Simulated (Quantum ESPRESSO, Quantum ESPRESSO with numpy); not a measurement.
# What limits the mobility in GaN

Aim: how strongly do carriers in GaN couple to the lattice, and what mobility can be expected? The cell was relaxed beforehand at this level; its volume lies 3.5 % under that of the starting entry.

Main program and level: Quantum ESPRESSO 7.5; DFT LDA, scalar-relativistic, plane waves, PseudoDojo norm-conserving pseudopotentials.

Most raw output is cut from this account.

## Step 1: Set-up

The structure is cubic, space group F-43m (No. 216). The conventional cell has a = 4.453 Å, b = 4.453 Å, c = 4.453 Å, α = 90.00°, β = 90.00°, γ = 90.00°. Nearest to Ga lie 4 N at 1.93 Å. N has 4 Ga at 1.93 Å nearest. Farther neighbours and most contacts between anions are not listed.

## Step 2: Ground state

The self-consistent density of the unstrained cell, on which its band runs build.

scf.in

```
&CONTROL
  calculation = 'scf'
  prefix      = 'x'
  outdir      = './tmp'
  pseudo_dir  = './pseudo'
  tprnfor     = .true.
  tstress     = .true.
/
&SYSTEM
  ibrav       = 0
  nat         = 2
  ntyp        = 2
  ecutwfc     = 84.0
  occupations = 'fixed'
  nbnd        = 11
/
&ELECTRONS
  conv_thr         = 1.0d-12
  mixing_beta      = 0.7
  electron_maxstep = 100
/
ATOMIC_SPECIES
 Ga     69.7230  Ga.upf
 N      14.0070  N.upf
CELL_PARAMETERS angstrom
     0.000000000    2.226519994    2.226519994
     2.226519994    0.000000000    2.226519994
     2.226519994    2.226519994    0.000000000
ATOMIC_POSITIONS crystal
 Ga     0.000000000   0.000000000   0.000000000
 N      0.750000000   0.750000000   0.750000000
K_POINTS automatic
 10 10 10 0 0 0
```

Started as:

```console
> OMP_NUM_THREADS=1 mpirun -n 4 pw.x -nk 4 -in scf.in > scf.out
```

It took 7.1 s on 4 MPI ranks of Arm Neoverse V1, shared host; peak memory 0.08 GiB.

Numbers from this step:

| Quantity | Value |
| --- | --- |
| free energy | -2361.2607 eV |
| energy per atom | -1180.6304 eV |
| volume per atom | 11.04 Å³ |
| pressure | -0.006000 GPa |
| gap on the ground-state mesh | 2.009 eV |

At this level the gap is 2.01 eV on the k-mesh of the self-consistent run, which can miss the band edges.

## Step 3: Effective masses

The curvature is taken from levels at small steps around each extremum, in 13 directions and at two step lengths.

bands.in

```
&CONTROL
  verbosity = 'high'
  calculation = 'bands'
  prefix      = 'x'
  outdir      = './tmp'
  pseudo_dir  = './pseudo'
/
&SYSTEM
  nbnd = 17
  ibrav       = 0
  nat         = 2
  ntyp        = 2
  ecutwfc     = 84.0
  occupations = 'fixed'
/
&ELECTRONS
  diago_full_acc = .true.
  diago_thr_init = 1.0d-9
  conv_thr         = 1.0d-12
  mixing_beta      = 0.7
  electron_maxstep = 100
/
ATOMIC_SPECIES
 Ga     69.7230  Ga.upf
 N      14.0070  N.upf
CELL_PARAMETERS angstrom
     0.000000000    2.226519994    2.226519994
     2.226519994    0.000000000    2.226519994
     2.226519994    2.226519994    0.000000000
ATOMIC_POSITIONS crystal
 Ga     0.000000000   0.000000000   0.000000000
 N      0.750000000   0.750000000   0.750000000
K_POINTS crystal
 106
   0.000000000  0.000000000  0.000000000 1
   0.000000000  0.002834893  0.002834893 1
   0.002834893  0.000000000  0.002834893 1
   0.002834893  0.002834893  0.000000000 1
   0.002004572  0.002004572  0.004009145 1
  -0.002004572  0.002004572  0.000000000 1
   0.002004572  0.004009145  0.002004572 1
  -0.002004572  0.000000000  0.002004572 1
      [... 98 more points cut here ...]
```

Started as:

```console
> OMP_NUM_THREADS=1 mpirun -n 4 pw.x -nk 4 -in bands.in > bands.out
```

Elapsed: 9.6 s, on 4 MPI ranks; peak memory 0.09 GiB.

This step gave:

```yaml
gap: 2.009 eV
least_direct_gap_at_the_extrema: 2.009 eV
```

Principal masses from central differences at 0.008 and 0.03 1/Å; none where several bands meet, where no mass tensor could be fitted or where the gap at the point is too small for a parabola; 0.04 and 0.08 1/Å away from Γ, extrapolated to zero step, since the plane-wave count jumps with k. Band extrema:

| band | point | k1 | k2 | k3 | valleys in the zone | degeneracy | E - E_VBM (eV) | direct gap there (eV) | m1 (m_e) | m2 (m_e) | m3 (m_e) | DOS mass of one valley (m_e) | conductivity mass (m_e) | non-parabolicity (1/eV) |
| --- | --- | --- | --- | --- | --- | --- | --- | --- | --- | --- | --- | --- | --- | --- |
| conduction | Γ | 0 | 0 | 0 | 1 | 1 | 2.009 | 2.009 | 0.181 | 0.181 | 0.181 | 0.181 | 0.181 | - |
| valence | Γ | 0 | 0 | 0 | 1 | 3 | 0 | 2.009 | - | - | - | - | - | - |

The refined gap is 2.009 eV, within a few meV of the value on the ground-state mesh. The valence top is threefold here, which spin–orbit coupling would split.

## Step 4: Deformation potentials

Levels of different cells share no zero. Differences between bands need none; single edges are taken against the potential at the nuclei.

This step: DFT LDA, scalar-relativistic, plane waves, PseudoDojo norm-conserving pseudopotentials (Quantum ESPRESSO with numpy post-processing).

Numbers from this step:

```
bulk modulus                            : 203.4 GPa
conduction volume potential             : -6.381 eV, from the electrostatic potential at the nuclei
valence volume potential                : 0.253 eV, from the electrostatic potential at the nuclei
C11                                     : 290 GPa
C12                                     : 159.4 GPa
C44                                     : 160.7 GPa
shear deformation potential b           : -1.603 eV (Bir-Pikus, valence band at Γ)
shear deformation potential d           : -3.932 eV (Bir-Pikus, valence band at Γ)
effective acoustic potentials           : 6.38, 5.55 eV, electrons and holes, as the scattering model takes them: the volume part, with a shear part where a uniaxial potential or b and d were obtained; below cubic symmetry the r.m.s. over the strain directions that were run, each counted once
volume deformation potential of the gap : -6.634 eV, dE_gap/dlnV
pressure coefficient of the gap         : 32.6 meV/GPa
```

Central differences at +-0.01; hydro per unit volume strain; trig: xy = yz = xz; mean over a degenerate set; potential at the nuclei: smooth potential under a Gaussian of 0.2 Å, mean over atoms; neither reference gives absolute potentials. Deformation, by row:

| strain | band | point | kx (Å⁻¹) | ky (Å⁻¹) | kz (Å⁻¹) | dE/d(strain), from the electrostatic potential at the nuclei (eV) | the same from the deepest semicore band (eV) | lowest branch less the mean (eV) | highest branch less the mean (eV) |
| --- | --- | --- | --- | --- | --- | --- | --- | --- | --- |
| hydro | conduction | Γ | 0 | 0 | 0 | -6.381 | - | - | - |
| hydro | valence | Γ | 0 | 0 | 0 | 0.253 | - | 0 | 0 |
| zz | conduction | Γ | 0 | 0 | 0 | -6.384 | - | - | - |
| zz | valence | Γ | 0 | 0 | 0 | 0.256 | - | -3.206 | 1.603 |
| trig | conduction | Γ | 0 | 0 | 0 | -0.123 | - | - | - |
| trig | valence | Γ | 0 | 0 | 0 | 0.003 | - | -13.62 | 6.81 |

One per cent more volume, by uniform scaling, moves the gap of 2.01 eV by -66 meV.

## Step 5: Zone-centre phonons and dielectric response

Polar scattering is set by the two dielectric constants and the longitudinal optical modes, which linear response at the zone centre gives.

This step: DFT LDA, scalar-relativistic, plane waves, PseudoDojo norm-conserving pseudopotentials (Quantum ESPRESSO 7.5).

ph.in

```
phonons
&INPUTPH
  prefix = 'x'
  outdir = './tmp'
  fildyn = 'g.dyn'
  tr2_ph = 1.0d-16
  epsil  = .true.
/
0.000000000 0.000000000 0.000000000
```

scf.in is that of step 2.

Started as:

```console
> OMP_NUM_THREADS=1 mpirun -n 4 ph.x -nk 4 -in ph.in > ph.out
```

Wall time 2 min (4 MPI ranks); peak memory 0.27 GiB; 8.1 min of CPU time.

Numbers from this step:

```yaml
gamma_frequencies: 4.09, 4.09, 4.09, 553.8, 553.8, 553.8 cm⁻¹ (negative: imaginary), no sum rule, no LO-TO term
gamma_symmetry: T_2 G_15 P_4 I+R, T_2 G_15 P_4 I+R, T_2 G_15 P_4 I+R, T_2 G_15 P_4 I+R, T_2 G_15 P_4 I+R, T_2 G_15 P_4 I+R
```

ε∞:

```
5.79 0.00 0.00
0.00 5.79 0.00
0.00 0.00 5.79
```

Born charge (rows field, columns displacement), before the sum rule (e), principal values of the symmetric part by kind of site:

| atom | atoms with these values | low | middle | high | mean |
| --- | --- | --- | --- | --- | --- |
| Ga1 | 1 | 2.65 | 2.65 | 2.65 | 2.65 |
| N2 | 1 | -2.65 | -2.65 | -2.65 | -2.65 |

In full for Ga1:

```
2.65 0.00 0.00
0.00 2.65 0.00
0.00 0.00 2.65
```

Normalised displacements of the dynamical-matrix file; no sum rule. The modes at Γ (shares of kinetic energy by element, %):

| mode | frequency (cm⁻¹) | symmetry | Ga % | N % |
| --- | --- | --- | --- | --- |
| 1 | 4.1 | T_2 G_15 P_4 I+R | 83 | 17 |
| 2 | 4.1 | T_2 G_15 P_4 I+R | 83 | 17 |
| 3 | 4.1 | T_2 G_15 P_4 I+R | 83 | 17 |
| 4 | 553.8 | T_2 G_15 P_4 I+R | 17 | 83 |
| 5 | 553.8 | T_2 G_15 P_4 I+R | 17 | 83 |
| 6 | 553.8 | T_2 G_15 P_4 I+R | 17 | 83 |

Displacements in mode 5 (553.8 cm⁻¹), the largest set to 1:
```
Ga1  0.12  0.20  0.00
N2  -0.57 -1.00  0.00
```

The ε∞ is isotropic, 5.79. Mean Born charge (rows field, columns displacement), before the sum rule: Ga1 2.65, N2 -2.65 e.

## Step 6: dynmat.x

The dynamical matrix is diagonalised with the sum rule, and the modes' dipoles give the ionic part of the static constant.

dynmat.in

```
&INPUT
  fildyn = 'g.dyn'
  asr    = 'simple'
  fileig = 'dynmat.eig'
  lperm  = .true.
/
```

Started as:

```console
> dynmat.x -in dynmat.in > dynmat.out
```

It took 0.45 s on 1 thread; peak memory 0.27 GiB.

Numbers from this step:

```yaml
frequencies: 0, 0, 0, 553.8, 553.8, 553.8 cm⁻¹
```

Unit eigenvectors of the mass-weighted matrix after the sum rule; no LO-TO term. The modes at Γ (shares of kinetic energy by element, %):

| mode | frequency (cm⁻¹) | symmetry | Ga % | N % |
| --- | --- | --- | --- | --- |
| 1 | 0.0 | T_2 G_15 P_4 I+R | 83 | 17 |
| 2 | 0.0 | T_2 G_15 P_4 I+R | 83 | 17 |
| 3 | 0.0 | T_2 G_15 P_4 I+R | 83 | 17 |
| 4 | 553.8 | T_2 G_15 P_4 I+R | 17 | 83 |
| 5 | 553.8 | T_2 G_15 P_4 I+R | 17 | 83 |
| 6 | 553.8 | T_2 G_15 P_4 I+R | 17 | 83 |

Each mode apart, no LO-TO term. Infrared lines, with heights relative to the strongest:

| position (cm⁻¹) | lines merged | label | IR intensity, relative |
| --- | --- | --- | --- |
| 554 | 3 | T_2 G_15 P_4 I+R | 100 |

ε₀ (ions relaxed, fixed cell):

```
10.16  0.00  0.00
 0.00 10.16  0.00
 0.00  0.00 10.16
```

The highest mode in this list at Γ, 553.8 cm⁻¹, is mostly motion of N (83 % of the kinetic energy). The strongest infrared line lies at 554 cm⁻¹ (T_2 G_15 P_4 I+R).

## Step 7: Zone-centre modes with the field of longitudinal waves

dynmat.in

```
&INPUT
  fildyn = 'g.dyn'
  asr    = 'simple'
  fileig = 'dynmat.eig'
  q(1)   = 1.0
  q(2)   = 0.0
  q(3)   = 0.0
/
```

Started as:

```console
> dynmat.x -in dynmat.in > dynmat.out
```

Wall time 0.45 s (1 thread); peak memory 0.27 GiB.

Numbers from this step:

| Property | Result |
| --- | --- |
| frequencies | 0, 0, 0, 553.8, 553.8, 733.3 cm⁻¹ |

## Step 8: Polaron and mobility models

The masses and dielectric data now enter closed formulas: Feynman's polaron for polar coupling, and, with the potentials and the stiffness, relaxation times for acoustic, polar and impurity scattering.

This step: DFT LDA, scalar-relativistic, plane waves, PseudoDojo norm-conserving pseudopotentials (Quantum ESPRESSO with numpy post-processing).

Numbers from this step:

```yaml
electron_hydrogenic_level: 23.8 meV, effective-mass donor or acceptor, conductivity mass and static constant
electron_bohr_radius: 29.7 Å
hole_hydrogenic_level: 118 meV, effective-mass donor or acceptor, conductivity mass and static constant
hole_bohr_radius: 6.01 Å
froehlich_estimate_of_the_gap_shift: -130.1 meV, zero-point, weak-coupling estimate
wannier_exciton_binding: 61, 19.8 meV, with eps_inf and with eps_static
```

Parabolic valleys; elastic rates added, polar scattering with in-scattering (Rode's ladder). Electrons at 300 K, model:

| n = N_ionised (cm^-3) | mobility (cm²/Vs) | \|S\| (uV/K) | conductivity (S/cm) | power factor (uW/cm K²) |
| --- | --- | --- | --- | --- |
| 1.00e15 | 2890 | 830 | 0.462 | 0.319 |
| 1.00e16 | 2610 | 637 | 4.18 | 1.69 |
| 1.00e17 | 1770 | 451 | 28.3 | 5.75 |
| 1.00e18 | 813 | 263 | 130 | 8.98 |
| 1.00e19 | 389 | 99 | 624 | 6.14 |
| 1.00e20 | 299 | 28 | 4790 | 3.83 |

Parabolic valleys; elastic rates added, polar scattering with in-scattering (Rode's ladder). Holes at 300 K, model:

| n = N_ionised (cm^-3) | mobility (cm²/Vs) | \|S\| (uV/K) | conductivity (S/cm) | power factor (uW/cm K²) |
| --- | --- | --- | --- | --- |
| 1.00e15 | 157 | 1176 | 0.0251 | 0.0348 |
| 1.00e16 | 154 | 979 | 0.246 | 0.236 |
| 1.00e17 | 139 | 787 | 2.22 | 1.38 |
| 1.00e18 | 96.6 | 602 | 15.5 | 5.6 |
| 1.00e19 | 50.2 | 414 | 80.4 | 13.8 |
| 1.00e20 | 35.2 | 210 | 564 | 24.8 |

Isotropic Froehlich model, one effective LO mode; binding, v, w, mass and radius near 0 K, while the mobility takes v and w at 300 K. Polarons, by row:

| carrier | Froehlich alpha | alpha hw (meV) | Feynman binding energy (meV) | v | w | model mass v²/w² (band masses) | radius (Å) | Hellwarth mobility at 300 K (cm²/Vs) |
| --- | --- | --- | --- | --- | --- | --- | --- | --- |
| electron | 0.386 | 35.1 | 35.4 | 2.99 | 2.9 | 1.06 | 62.8 | 992 |
| hole | 1.05 | 95 | 96.8 | 3.06 | 2.81 | 1.19 | 13.9 | 64.3 |

300 K, model. Table of mobility by carriers; values in cm²/Vs:

| carriers (cm^-3) | electron, mobility | hole, mobility |
| --- | --- | --- |
| 1.0e15 | 2890 | 157 |
| 1.0e16 | 2610 | 154 |
| 1.0e17 | 1770 | 139 |
| 1.0e18 | 813 | 96.6 |
| 1.0e19 | 389 | 50.2 |
| 1.0e20 | 299 | 35.2 |

Models at n = N_ionised = 1e16 cm^-3; no intervalley or optical deformation scattering. Electron mobility against temperature; values in cm²/Vs:

| temperature (K) | Hellwarth polaron | acoustic | polar optical | impurity | total |
| --- | --- | --- | --- | --- | --- |
| 100 | 4.3e5 | 2.0e5 | 3.9e6 | 17500 | 14400 |
| 150 | 18600 | 1.1e5 | 1.2e5 | 27300 | 14900 |
| 200 | 4140 | 72400 | 20700 | 37900 | 9150 |
| 300 | 992 | 39400 | 3230 | 61200 | 2610 |
| 400 | 503 | 25600 | 1180 | 86700 | 1070 |
| 500 | 337 | 18300 | 629 | 1.1e5 | 591 |
| 700 | 214 | 11100 | 302 | 1.7e5 | 291 |

Models at n = N_ionised = 1e16 cm^-3; no intervalley or optical deformation scattering. The hole mobility by temperature; values in cm²/Vs:

| temperature (K) | Hellwarth polaron | acoustic | polar optical | impurity | total |
| --- | --- | --- | --- | --- | --- |
| 100 | 28200 | 2750 | 2.9e5 | 6650 | 1440 |
| 150 | 1210 | 1500 | 9010 | 10900 | 938 |
| 200 | 269 | 972 | 1540 | 15500 | 505 |
| 300 | 64.3 | 529 | 241 | 25900 | 154 |
| 400 | 32.6 | 344 | 88.1 | 37400 | 67.2 |
| 500 | 21.9 | 246 | 46.8 | 49800 | 38.3 |
| 700 | 14 | 149 | 22.5 | 77200 | 19.3 |

Formulas: α = (e²/4πε₀ħ)(1/ε∞ − 1/ε₀)√(m/2ħω) with the density-of-states mass of one valley; Feynman's variational v and w at temperature (Ōsaka), with Hellwarth's mobility on the conductivity mass; acoustic rate ∝ D² kT g(E)/C; Brooks–Herring impurities; elastic rates added at each energy, and the polar term solved with its in-scattering on Rode's ladder of energies E ± ħω; hydrogenic level 13.6 eV · m/ε₀² on the conductivity mass. The relaxation-time rows were computed again from the same inputs, since a first pass had left out the in-scattering and read low.

The models took:

| Property | Result |
| --- | --- |
| masses from | DFT LDA, scalar-relativistic, plane waves, PseudoDojo norm-conserving pseudopotentials  |
| coupling from | DFT LDA, scalar-relativistic, plane waves, PseudoDojo norm-conserving pseudopotentials  |
| ε∞ | 5.793  |
| ε static | 10.16  |
| LO energy | 90.92 meV, effective (Hellwarth-Biaggio B) |
| longitudinal modulus | 366.3 GPa |
| potential reference | electrostatic potential at the nuclei  |
| electron DOS mass | 0.181 m_e, one valley and band |
| electron conductivity mass | 0.181 m_e |
| electron valleys or bands | 1  |
| electron deformation potential | 6.38 eV (0.5 at least) |
| hole DOS mass | 1.33 m_e, one valley and band |
| hole conductivity mass | 0.895 m_e |
| hole valleys or bands | 3  |
| hole deformation potential | 5.55 eV (0.5 at least) |

## Step 9: Results

```yaml
electron_polaron: α = 0.386, binding 35.4 meV, Hellwarth mobility (polar modes) 992 cm²/Vs at 300 K
hole_polaron: α = 1.05, binding 96.8 meV, Hellwarth mobility (polar modes) 64.3 cm²/Vs at 300 K
electron_mobility_model_300_k_1e17_cm_minus3: 1770 cm²/Vs
hole_mobility_model_300_k_1e17_cm_minus3: 139 cm²/Vs
electron_hydrogenic_level: 23.8 meV, effective-mass donor or acceptor, conductivity mass and static constant
electron_bohr_radius: 29.7 Å
hole_hydrogenic_level: 118 meV, effective-mass donor or acceptor, conductivity mass and static constant
hole_bohr_radius: 6.01 Å
froehlich_estimate_of_the_gap_shift: -130.1 meV, zero-point, weak-coupling estimate
wannier_exciton_binding: 61, 19.8 meV, with eps_inf and with eps_static
```

The relaxation-time mobilities include in-scattering, computed again from the inputs after a first pass without it. The electron couples weakly to the polar modes (α under 1), and a band picture holds. The hole couples with intermediate strength, and forms a large polaron of raised mass. The continuum model cannot tell whether a carrier traps itself on a few atoms, as holes do in many halides and oxides. Two models stand side by side: the polaron model dresses the carrier and counts polar modes alone, while the relaxation-time model keeps the bare mass and adds acoustic and impurity scattering, so their mobilities need not agree. Hellwarth's formula also reads low where kT is well under the phonon energy, by about 3kT/2ħω. For electrons at 300 K and 1e16 cm⁻³ the polar optical scattering limits the model's mobility. For holes at 300 K and 1e16 cm⁻³ the polar optical scattering limits the model's mobility. These are closed-form models on parabolic, isotropic bands, good for trends. They leave out intervalley, optical deformation and piezoelectric scattering, so where polar coupling is weak the mobilities can be several times too high, for holes up to ten times. Semilocal functionals usually give gaps that are too small, and light masses that are too light along with them. Spin–orbit coupling is left out, which can shift and split bands of the heavier elements.

[Launcher and loader lines and one remark on files are left out of these logs.]

[Logs are printed without paths, hosts, clocks, repeated set-up lines and the standing remarks that a program may print on its own settings, such as how far it seeks lower states.]

[Hosts, paths, dates, database ids (printed as entryN), source tags and the programs' standing remarks are cut or masked in the printed files.]
